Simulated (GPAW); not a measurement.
# Collinear magnetic orders of EuF2 with GPAW

A self-consistent run ends on one state, which hangs on the start. Several orders of EuF2 are started in GPAW and their energies compared.

Program: GPAW 26.7.0. Level of theory: PBE with U = 6 eV on Eu f; plane waves with GPAW's PAW setups, scalar-relativistic. Results are calculated unless marked as measured.

The database entry behind the starting cell differs from later determinations by our own check (about 0.8 % short), so it need not match the best structure at ambient conditions.

**1. The starting structure**

It takes space group Fm-3m (No. 225, cubic). Conventional cell: a = 5.796 Å, b = 5.796 Å, c = 5.796 Å, α = 90.00°, β = 90.00°, γ = 90.00°. Nearest to Eu lie 8 F at 2.51 Å. F has 4 Eu at 2.51 Å nearest. Farther neighbours and most contacts between anions are not listed.

Coordinates:

```cif
data_structure
_symmetry_space_group_name_H-M 'P 1'
_symmetry_Int_Tables_number 1
_cell_length_a 4.0984
_cell_length_b 4.0984
_cell_length_c 4.0984
_cell_angle_alpha 60.000
_cell_angle_beta 60.000
_cell_angle_gamma 60.000
_cell_volume 48.68
loop_
_atom_site_label
_atom_site_type_symbol
_atom_site_fract_x
_atom_site_fract_y
_atom_site_fract_z
_atom_site_occupancy
Eu1 Eu 0.00000 0.00000 0.00000 1
F2 F 0.25000 0.25000 0.25000 1
F3 F 0.75000 0.75000 0.75000 1
```

**2. Start 1: ferro +**

The parallel start comes first: it fits the smallest cell, keeps the most symmetry and shows whether parallel moments form. A Hubbard term is added for the open shell, at a value in common use.

order1.py reads:

```python
import json
import numpy as np
from ase import Atoms
from ase.parallel import paropen, parprint
from gpaw import GPAW

atoms = Atoms(['Eu', 'F', 'F'],
    cell=[[0.0, 2.898, 2.898],
         [2.898, 0.0, 2.898],
         [2.898, 2.898, 0.0]],
    scaled_positions=[[0.0, 0.0, 0.0],
         [0.25, 0.25, 0.25],
         [0.75, 0.75, 0.75]],
    pbc=True,
    magmoms=[7.0, 0.0, 0.0])
atoms.calc = GPAW(mode={'name': 'pw', 'ecut': 700},
    xc='PBE',
    kpts={'size': (8, 8, 8), 'gamma': True},
    occupations={'name': 'fermi-dirac', 'width': 0.05},
    convergence={'density': 1e-05, 'energy': 1e-05},
    maxiter=200,
    setups={'Eu': ':f,6.0'},
    symmetry={'tolerance': 1e-4},
    txt='order1.txt')
e = atoms.get_potential_energy(force_consistent=True)
res = {'free_energy': e, 'energy_sigma0': atoms.get_potential_energy(), 'fermi_energy': atoms.calc.get_fermi_level()}
res['moments'] = atoms.get_magnetic_moments().tolist()
res['total'] = atoms.get_magnetic_moment()
parprint('site moments (muB):', np.round(res['moments'], 3))
parprint(f"total moment: {res['total']:.3f} muB")
parprint(f'free energy: {e:.6f} eV')
atoms.calc.write('order1.gpw')
with paropen('results.json', 'w') as f:
    json.dump(res, f)
```

Run with:

```bash
OMP_NUM_THREADS=1 mpirun -n 4 gpaw python order1.py > order1.log
```

Output:

```text
site moments (muB): [ 6.813 -0.011 -0.011]
total moment: 7.000 muB
free energy: -24.842321 eV

--- order1.txt ---
Input parameters:
  mode=PW(ecut=700),
  convergence={'density': 1e-05, 'energy': 1e-05},
  kpts=MonkhorstPack(size=(8, 8, 8), gamma=True),
  maxiter=200,
  occupations=Occupations(name='fermi-dirac', width=0.05),
  setups={'Eu': ':f,6.0'},
  symmetry=Symmetry(tolerance=0.0001),
  xc=XC(name='PBE')

Diagonalizing LCAO Hamiltonian
Converting LCAO to pw mode

                     F

            F

       Eu

Atoms  # Å, Bohr magnetons
|   | symbol |        x |        y |        z |    initial magnetic moments |
|---|--------|----------|----------|----------|-----------------------------|
| 0 |     Eu | 0.000000 | 0.000000 | 0.000000 | ( 0.0000,  0.0000,  7.0000) |
| 1 |      F | 1.449000 | 1.449000 | 1.449000 | ( 0.0000,  0.0000,  0.0000) |
| 2 |      F | 4.347000 | 4.347000 | 4.347000 | ( 0.0000,  0.0000,  0.0000) |

Unit cell  # Å
| periodic |        x |        y |        z |  lengths |    angles |
|----------|----------|----------|----------|----------|-----------|
|      yes | 0.000000 | 2.898000 | 2.898000 | 4.098391 | 60.000000 |
|      yes | 2.898000 | 0.000000 | 2.898000 | 4.098391 | 60.000000 |
|      yes | 2.898000 | 2.898000 | 0.000000 | 4.098391 | 60.000000 |

Number of symmetries: 48

BZ-sampling:
  Number of BZ points: 512
  Number of IBZ points: 29

  Monkhorst-Pack size: [8, 8, 8]
  Monkhorst-Pack shift: [0.0625, 0.0625, 0.0625]

K-points  # in reciprocal-cell coordinates
|     |                                coordinates |     weight |
|-----|--------------------------------------------|------------|
|   0 | (  0.00000000,   0.00000000,   0.00000000) | 0.00195312 |
|   1 | (  0.12500000,   0.12500000,   0.00000000) | 0.01171875 |
|   2 | (  0.12500000,   0.12500000,   0.12500000) | 0.01562500 |
|   3 | (  0.25000000,   0.12500000,   0.12500000) | 0.02343750 |
|   4 | (  0.25000000,   0.25000000,   0.00000000) | 0.01171875 |
|   5 | (  0.25000000,   0.25000000,   0.12500000) | 0.04687500 |
|   6 | (  0.25000000,   0.25000000,   0.25000000) | 0.01562500 |
|   7 | (  0.37500000,   0.25000000,  -0.37500000) | 0.04687500 |
|   8 | (  0.37500000,   0.25000000,   0.12500000) | 0.04687500 |
|   9 | (  0.37500000,   0.25000000,   0.25000000) | 0.04687500 |
| ... |                                            |            |
|  28 | (  0.50000000,   0.50000000,   0.50000000) | 0.00781250 |

Plane wave coefficients: 2085
Cutoff: 700.0 eV

Spin-components: 2 (collinear spins)
Bands:           27
Projectors:      18
Spin-degeneracy: 1
Datatype:        complex128

Parallelization:
  kpt:    4
  domain: 1
  band:   1

Density:
  Valence electrons: 31.0
  Components: 2
  Grid points: [27 27 27]
  Charge: 0.0  # |e|

Potential:
  Grid points: [27 27 27]

species:
  Eu:
    name:    Europium
    Z:       63.0
    valence: 17
    core:    46
    charge:  0.0  # [|e|]
    Hubbard: {U: 6.0,  # eV
              l: 3,
              scale: True}
    compensation charges:
      type: gauss
      rc: 0.35  # [Å]
      lmax: 2
    cutoffs:
      filter: 1.17  # [Å]
      core: 1.91  # [Å]
    projectors
    | kind |    occ | energy [eV] | rcut [Å] |
    |------|--------|-------------|----------|
    |   5s |  2.000 |     -44.666 |    1.164 |
    |   6s |  2.000 |      -3.623 |    1.164 |
    |   5p |  6.000 |     -23.775 |    1.164 |
    |   6p |  0.000 |      -1.197 |    1.164 |
    |   5d |  0.000 |      -1.557 |    1.164 |
    |   4f |  7.000 |      -2.712 |    1.164 |
    |    d |        |      25.654 |    1.164 |
    |    f |        |      24.500 |    1.164 |

    Using partial waves for Eu as LCAO basis

  F:
    name:    Fluorine
    Z:       9.0
    valence: 7
    core:    2
    charge:  0.0  # [|e|]
    compensation charges:
      type: gauss
      rc: 0.20  # [Å]
      lmax: 2
    cutoffs:
      filter: 1.14  # [Å]
      core: 0.74  # [Å]
    projectors
    | kind |    occ | energy [eV] | rcut [Å] |
    |------|--------|-------------|----------|
    |   2s |  2.000 |     -29.898 |    0.635 |
    |   2p |  5.000 |     -11.110 |    0.635 |
    |    s |        |      -2.687 |    0.635 |
    |    p |        |      16.102 |    0.635 |
    |    d |        |       0.000 |    0.635 |

    Using partial waves for F as LCAO basis

Reference energy: -300508.973182  # eV

eigensolver:
  PPCG
  Converge bands: occupied
  niter=2

density mixing:
  MSR1-Mixer
  Pratt-step length: 0.05
  Maximum mixing coefficient: 0.75
  Old densities: 10
  SVD Regularization: 0.005
  Good broyden scale: 1.0
  Trust region scale: 1.0
  Backstep threshold: 4.0
  History deletion threshold: 6.0
  Fourier metric: weight=20.0, sigma=0.015

occupation numbers:
  Fermi-Dirac:
    width: 0.0500  # eV

poisson solver:
  ecut: 5600.0  # eV

xc functional:
  name: PBE with 2 nearest neighbor stencil

convergence criteria:
- Maximum integral of absolute [dens]ity change: 1e-05 electrons / valence electron
- Maximum [total energy] change in last 3 cyles: 1e-05 eV / valence electron
- Maximum integral of absolute [eigenst]ate change: 4e-08 eV^2 / valence electron
maximum number of iterations: 200

SCF iterations
|iter     |      energy | eigst |  dens |  magmom |
|---------|-------------|-------|-------|---------|
|iter:   1|       0s |  -25.761045 | -0.32 |       |  +7.0067|
|iter:   2|       1s |  -25.506106 | -1.93 | -1.10 |  +7.0064|
|iter:   3|       2s |  -24.809350 | -0.76 | -1.14 |  +7.0030|
|iter:   4|       3s |  -24.828695 | -3.11 | -1.60 |  +7.0016|
|iter:   5|       4s |  -24.842010 | -2.58 | -1.91 |  +7.0001|
|iter:   6|       5s |  -24.842233 | -4.58 | -2.73 |  +7.0000|
|iter:   7|       5s |  -24.842316c| -4.79 | -3.10 |  +7.0000|
|iter:   8|       6s |  -24.842321c| -6.14 | -3.77 |  +7.0000|
|iter:   9|       7s |  -24.842321c| -7.70c| -4.35 |  +7.0000|
|iter:  10|       8s |  -24.842321c| -8.36c| -5.26c|  +7.0000|

Converged in 10 steps
Energy contributions relative to reference atoms: (reference = -300508.973182)

Energy contributions:
  Kinetic:          69.058420
  Coulomb:         -61.835234
  Zero:             -0.460651
  External:          0.000000
  Xc:              -31.604856
  Entropy:          -0.000000
  Spinorbit:         0.000000
  ----------------------------
  Free energy:     -24.842321
  Extrapolated:    -24.842321

dipole moment: (-31.659395, -31.659395, -31.659395)  # |e|*Ang

Total magnetic moment: (0.000000, 0.000000, 7.000000)

Local magnetic moments
|        x |        y |         z |
|----------|----------|-----------|
| 0.000000 | 0.000000 |  6.812538 |  # Eu   0
| 0.000000 | 0.000000 | -0.011353 |  # F    1
| 0.000000 | 0.000000 | -0.011353 |  # F    2

Fermi level: 7.912
Eigenvalues  # (at kpt = [0.000, 0.000, 0.000])
| band index |      eig [eV] | occ [0-1] |      eig [eV] | occ [0-1] |
|------------|---------------|-----------|---------------|-----------|
|          0 |       -32.335 |     1.000 |       -29.212 |     1.000 |
|        ... |               |           |               |           |
|          8 |         0.339 |     1.000 |         0.387 |     1.000 |
|          9 |         1.961 |     1.000 |         2.050 |     1.000 |
|         10 |         1.961 |     1.000 |         2.050 |     1.000 |
|         11 |         1.961 |     1.000 |         2.050 |     1.000 |
|         12 |         6.623 |     1.000 |         9.177 |     0.000 |
|         13 |         6.628 |     1.000 |        12.595 |     0.000 |
|         14 |         6.628 |     1.000 |        12.595 |     0.000 |
|         15 |         6.628 |     1.000 |        15.322 |     0.000 |
|         16 |         6.708 |     1.000 |        15.322 |     0.000 |
|         17 |         6.708 |     1.000 |        15.322 |     0.000 |
|         18 |         6.708 |     1.000 |        16.832 |     0.000 |
|         19 |         8.858 |     0.000 |        16.832 |     0.000 |
|         20 |        11.689 |     0.000 |        16.832 |     0.000 |
|         21 |        11.689 |     0.000 |        17.524 |     0.000 |
|         22 |        14.392 |     0.000 |        17.524 |     0.000 |
|        ... |               |           |               |           |
|         26 |        18.879 |     0.000 |        20.154 |     0.000 |

Gap: 2.099 eV
Transition (v -> c):
  (s=0, k=24, n=18, [0.50, 0.50, 0.00]) -> (s=0, k=0, n=19, [0.00, 0.00, 0.00])
Direct/indirect transitions are different
Direct gap: 2.150 eV
Transition at: (s=0, k=0, n=18, [0.00, 0.00, 0.00])
```

It took 12 s on 4 MPI ranks of AMD EPYC 9R45 (Zen 5), shared host; peak memory 0.95 GiB.

Spin moment in the augmentation sphere by atom:

| atom | spin moment in the augmentation sphere (μB) |
| --- | --- |
| Eu1 | 6.81 |
| F2 | -0.01 |
| F3 | -0.01 |

Numbers from this step:

| Item | Value |
| --- | --- |
| magnetization | 7 μB |
| final state | ferromagnetic |

After 10 cycles the largest moment stands at 6.81 μB.

**3. Run 2 (antiferro q=(0,1/2,1/2) +-)**

An opposed order shows whether the pairs that it reverses prefer unlike signs.

The cell is doubled to 6 atoms to hold this order. Its mesh is chosen so that both cells sample the same points.

order2.py reads:

```python
import json
import numpy as np
from ase import Atoms
from ase.parallel import paropen, parprint
from gpaw import GPAW

atoms = Atoms(['Eu', 'Eu', 'F', 'F', 'F', 'F'],
    cell=[[0.0, 2.898, 2.898],
         [5.796, 0.0, 5.796],
         [5.796, 2.898, 2.898]],
    scaled_positions=[[0.0, 0.0, 0.0],
         [0.0, 0.5, 0.0],
         [0.25, 0.0, 0.25],
         [0.25, 0.5, 0.25],
         [0.75, 0.0, 0.75],
         [0.75, 0.5, 0.75]],
    pbc=True,
    magmoms=[7.0, -7.0, 0.0, 0.0, 0.0, 0.0])
atoms.calc = GPAW(mode={'name': 'pw', 'ecut': 700},
    xc='PBE',
    kpts={'size': (8, 4, 8), 'gamma': True},
    occupations={'name': 'fermi-dirac', 'width': 0.05},
    convergence={'density': 1e-05, 'energy': 1e-05},
    maxiter=200,
    setups={'Eu': ':f,6.0'},
    symmetry={'tolerance': 1e-4},
    txt='order2.txt')
e = atoms.get_potential_energy(force_consistent=True)
res = {'free_energy': e, 'energy_sigma0': atoms.get_potential_energy(), 'fermi_energy': atoms.calc.get_fermi_level()}
res['moments'] = atoms.get_magnetic_moments().tolist()
res['total'] = atoms.get_magnetic_moment()
parprint('site moments (muB):', np.round(res['moments'], 3))
parprint(f"total moment: {res['total']:.3f} muB")
parprint(f'free energy: {e:.6f} eV')
atoms.calc.write('order2.gpw')
with paropen('results.json', 'w') as f:
    json.dump(res, f)
```

Run with:

```bash
OMP_NUM_THREADS=1 mpirun -n 4 gpaw python order2.py > order2.log
```

Output:

```text
UserWarning: The angles between your unit-cell vectors are 30.0, 54.7 and 60.0 degrees.  Results may be wrong!  Please Niggli-reduce your unit-cell so that the angles are closer to 90 degrees:

  from ase.build import niggli_reduce
  niggli_reduce(atoms)

UserWarning: The angles between your unit-cell vectors are 30.0, 54.7 and 60.0 degrees.  Results may be wrong!  Please Niggli-reduce your unit-cell so that the angles are closer to 90 degrees:

  from ase.build import niggli_reduce
  niggli_reduce(atoms)

UserWarning: The angles between your unit-cell vectors are 30.0, 54.7 and 60.0 degrees.  Results may be wrong!  Please Niggli-reduce your unit-cell so that the angles are closer to 90 degrees:

  from ase.build import niggli_reduce
  niggli_reduce(atoms)

UserWarning: The angles between your unit-cell vectors are 30.0, 54.7 and 60.0 degrees.  Results may be wrong!  Please Niggli-reduce your unit-cell so that the angles are closer to 90 degrees:

  from ase.build import niggli_reduce
  niggli_reduce(atoms)

UserWarning: Initial realspace grid (27,54,45) inconsistent with symmetries.
UserWarning: Initial realspace grid (27,54,45) inconsistent with symmetries.
UserWarning: Initial realspace grid (27,54,45) inconsistent with symmetries.
UserWarning: Initial realspace grid (27,54,45) inconsistent with symmetries.
UserWarning: Using symmetrized grid: (54,54,54).

UserWarning: Using symmetrized grid: (54,54,54).

UserWarning: Using symmetrized grid: (54,54,54).

UserWarning: Using symmetrized grid: (54,54,54).

site moments (muB): [ 6.812 -6.812 -0.    -0.    -0.    -0.   ]
total moment: -0.000 muB
free energy: -49.682845 eV

--- order2.txt ---
Input parameters:
  mode=PW(ecut=700),
  convergence={'density': 1e-05, 'energy': 1e-05},
  kpts=MonkhorstPack(size=(8, 4, 8), gamma=True),
  maxiter=200,
  occupations=Occupations(name='fermi-dirac', width=0.05),
  setups={'Eu': ':f,6.0'},
  symmetry=Symmetry(tolerance=0.0001),
  xc=XC(name='PBE')

Diagonalizing LCAO Hamiltonian
Converting LCAO to pw mode

                            F

                     F

                   F

              Eu
            F

       Eu

Atoms  # Å, Bohr magnetons
|   | symbol |        x |        y |        z |    initial magnetic moments |
|---|--------|----------|----------|----------|-----------------------------|
| 0 |     Eu | 0.000000 | 0.000000 | 0.000000 | ( 0.0000,  0.0000,  7.0000) |
| 1 |     Eu | 2.898000 | 0.000000 | 2.898000 | ( 0.0000,  0.0000, -7.0000) |
| 2 |      F | 1.449000 | 1.449000 | 1.449000 | ( 0.0000,  0.0000,  0.0000) |
| 3 |      F | 4.347000 | 1.449000 | 4.347000 | ( 0.0000,  0.0000,  0.0000) |
| 4 |      F | 4.347000 | 4.347000 | 4.347000 | ( 0.0000,  0.0000,  0.0000) |
| 5 |      F | 7.245000 | 4.347000 | 7.245000 | ( 0.0000,  0.0000,  0.0000) |

Unit cell  # Å
| periodic |        x |        y |        z |  lengths |    angles |
|----------|----------|----------|----------|----------|-----------|
|      yes | 0.000000 | 2.898000 | 2.898000 | 4.098391 | 30.000000 |
|      yes | 5.796000 | 0.000000 | 5.796000 | 8.196782 | 54.735610 |
|      yes | 5.796000 | 2.898000 | 2.898000 | 7.098621 | 60.000000 |

Number of symmetries: 4

BZ-sampling:
  Number of BZ points: 256
  Number of IBZ points: 78

  Monkhorst-Pack size: [8, 4, 8]
  Monkhorst-Pack shift: [0.0625, 0.125, 0.0625]

Plane wave coefficients: 4129
Cutoff: 700.0 eV

Spin-components: 2 (collinear spins)
Bands:           42
Projectors:      36
Spin-degeneracy: 1
Datatype:        complex128

Parallelization:
  kpt:    4
  domain: 1
  band:   1

Density:
  Valence electrons: 62.0
  Components: 2
  Grid points: [54 54 54]
  Charge: 0.0  # |e|

Potential:
  Grid points: [54 54 54]

[... setups left out ...]
Reference energy: -601017.946364  # eV

eigensolver:
  PPCG
  Converge bands: occupied
  niter=2

density mixing:
  MSR1-Mixer
  Pratt-step length: 0.05
  Maximum mixing coefficient: 0.75
  Old densities: 10
  SVD Regularization: 0.005
  Good broyden scale: 1.0
  Trust region scale: 1.0
  Backstep threshold: 4.0
  History deletion threshold: 6.0
  Fourier metric: weight=20.0, sigma=0.015

occupation numbers:
  Fermi-Dirac:
    width: 0.0500  # eV

poisson solver:
  ecut: 5600.0  # eV

xc functional:
  name: PBE with 2 nearest neighbor stencil

convergence criteria:
- Maximum integral of absolute [dens]ity change: 1e-05 electrons / valence electron
- Maximum [total energy] change in last 3 cyles: 1e-05 eV / valence electron
- Maximum integral of absolute [eigenst]ate change: 4e-08 eV^2 / valence electron
maximum number of iterations: 200

SCF iterations
|iter     |      energy | eigst |  dens |  magmom |
|---------|-------------|-------|-------|---------|
|iter:   1|       0s |  -51.505697 | +0.36 |       |  +0.0000|
|iter:   2|      14s |  -51.005067 | -0.97 | -1.10 |  +0.0000|
|iter:   3|      28s |  -49.600128 | +0.23 | -1.15 |  +0.0000|
|iter:   4|      41s |  -49.654518 | -1.11 | -1.61 |  +0.0000|
|iter:   5|      55s |  -49.681760 | -1.88 | -1.92 |  -0.0000|
|iter:   6|      69s |  -49.682708 | -3.33 | -2.73 |  -0.0000|
|iter:   7|      82s |  -49.682842 | -4.10 | -3.16 |  +0.0000|
|iter:   8|      96s |  -49.682845c| -5.14 | -3.81 |  -0.0000|
|iter:   9|     110s |  -49.682845c| -6.34 | -4.38 |  -0.0000|
|iter:  10|     118s |  -49.682845c| -7.49c| -5.16c|  -0.0000|

Converged in 10 steps
Energy contributions relative to reference atoms: (reference = -601017.946364)

Energy contributions:
  Kinetic:         138.068032
  Coulomb:        -123.628760
  Zero:             -0.920594
  External:          0.000000
  Xc:              -63.201524
  Entropy:          -0.000000
  Spinorbit:         0.000000
  ----------------------------
  Free energy:     -49.682845
  Extrapolated:    -49.682845

dipole moment: (-129.567157, -63.318691, -129.567157)  # |e|*Ang

Total magnetic moment: (0.000000, 0.000000, -0.000000)

Local magnetic moments
|        x |        y |         z |
|----------|----------|-----------|
| 0.000000 | 0.000000 |  6.812320 |  # Eu   0
| 0.000000 | 0.000000 | -6.812320 |  # Eu   1
| 0.000000 | 0.000000 | -0.000000 |  # F    2
| 0.000000 | 0.000000 | -0.000000 |  # F    3
| 0.000000 | 0.000000 | -0.000000 |  # F    4
| 0.000000 | 0.000000 | -0.000000 |  # F    5

Fermi level: 7.975
Eigenvalues  # (at kpt = [0.000, 0.000, 0.000])
| band index |      eig [eV] | occ [0-1] |      eig [eV] | occ [0-1] |
|------------|---------------|-----------|---------------|-----------|
|          0 |       -32.312 |     1.000 |       -32.312 |     1.000 |
|        ... |               |           |               |           |
|         23 |         2.057 |     1.000 |         2.057 |     1.000 |
|         24 |         6.574 |     1.000 |         6.574 |     1.000 |
|         25 |         6.621 |     1.000 |         6.621 |     1.000 |
|         26 |         6.621 |     1.000 |         6.621 |     1.000 |
|         27 |         6.669 |     1.000 |         6.669 |     1.000 |
|         28 |         6.670 |     1.000 |         6.670 |     1.000 |
|         29 |         6.670 |     1.000 |         6.670 |     1.000 |
|         30 |         6.690 |     1.000 |         6.690 |     1.000 |
|         31 |         9.014 |     0.000 |         9.014 |     0.000 |
|         32 |        10.131 |     0.000 |        10.131 |     0.000 |
|         33 |        11.999 |     0.000 |        11.999 |     0.000 |
|         34 |        12.177 |     0.000 |        12.177 |     0.000 |
|         35 |        12.213 |     0.000 |        12.213 |     0.000 |
|         36 |        13.889 |     0.000 |        13.889 |     0.000 |
|         37 |        14.428 |     0.000 |        14.428 |     0.000 |
|         38 |        14.428 |     0.000 |        14.428 |     0.000 |
|        ... |               |           |               |           |
|         41 |        15.497 |     0.000 |        15.497 |     0.000 |

Gap: 2.256 eV
Transition (v -> c):
  (s=0, k=64, n=30, [0.50, 0.00, 0.50]) -> (s=0, k=0, n=31, [0.00, 0.00, 0.00])
Direct/indirect transitions are different
Direct gap: 2.324 eV
Transition at: (s=0, k=0, n=30, [0.00, 0.00, 0.00])
```

The job ended after 2.6 min (4 MPI ranks; peak memory 3.1 GiB; 10 min of CPU time).

The program warns that the cell vectors are strongly skewed. A reduced cell would be the safer input.

Spin moment in the augmentation sphere by atom:

| atom | spin moment in the augmentation sphere (μB) |
| --- | --- |
| Eu1 | 6.81 |
| Eu2 | -6.81 |
| F3 | 0.00 |
| F4 | 0.00 |
| F5 | 0.00 |
| F6 | 0.00 |

This step gave:

```yaml
magnetization: 0 μB
final_state: antiferromagnetic
```

It lies 0.898 meV a seeded atom over the first start, and its largest moment is 6.81 μB against 6.81 μB.

(Part 1 of 2 ends here.)

[Logs and program files are shortened in this print: banners, set-up blocks, solver, clock and traceback lines can be left out without a mark of their own.]

[Logs are printed without paths, hosts, clocks, repeated set-up lines and the standing remarks that a program may print on its own settings, such as how far it seeks lower states.]

[Hosts, paths, dates, database ids (printed as entryN), source tags and the programs' standing remarks are cut or masked in the printed files.]

[Where a cell is said to come from a database of computed structures, the database is the Materials Project.]
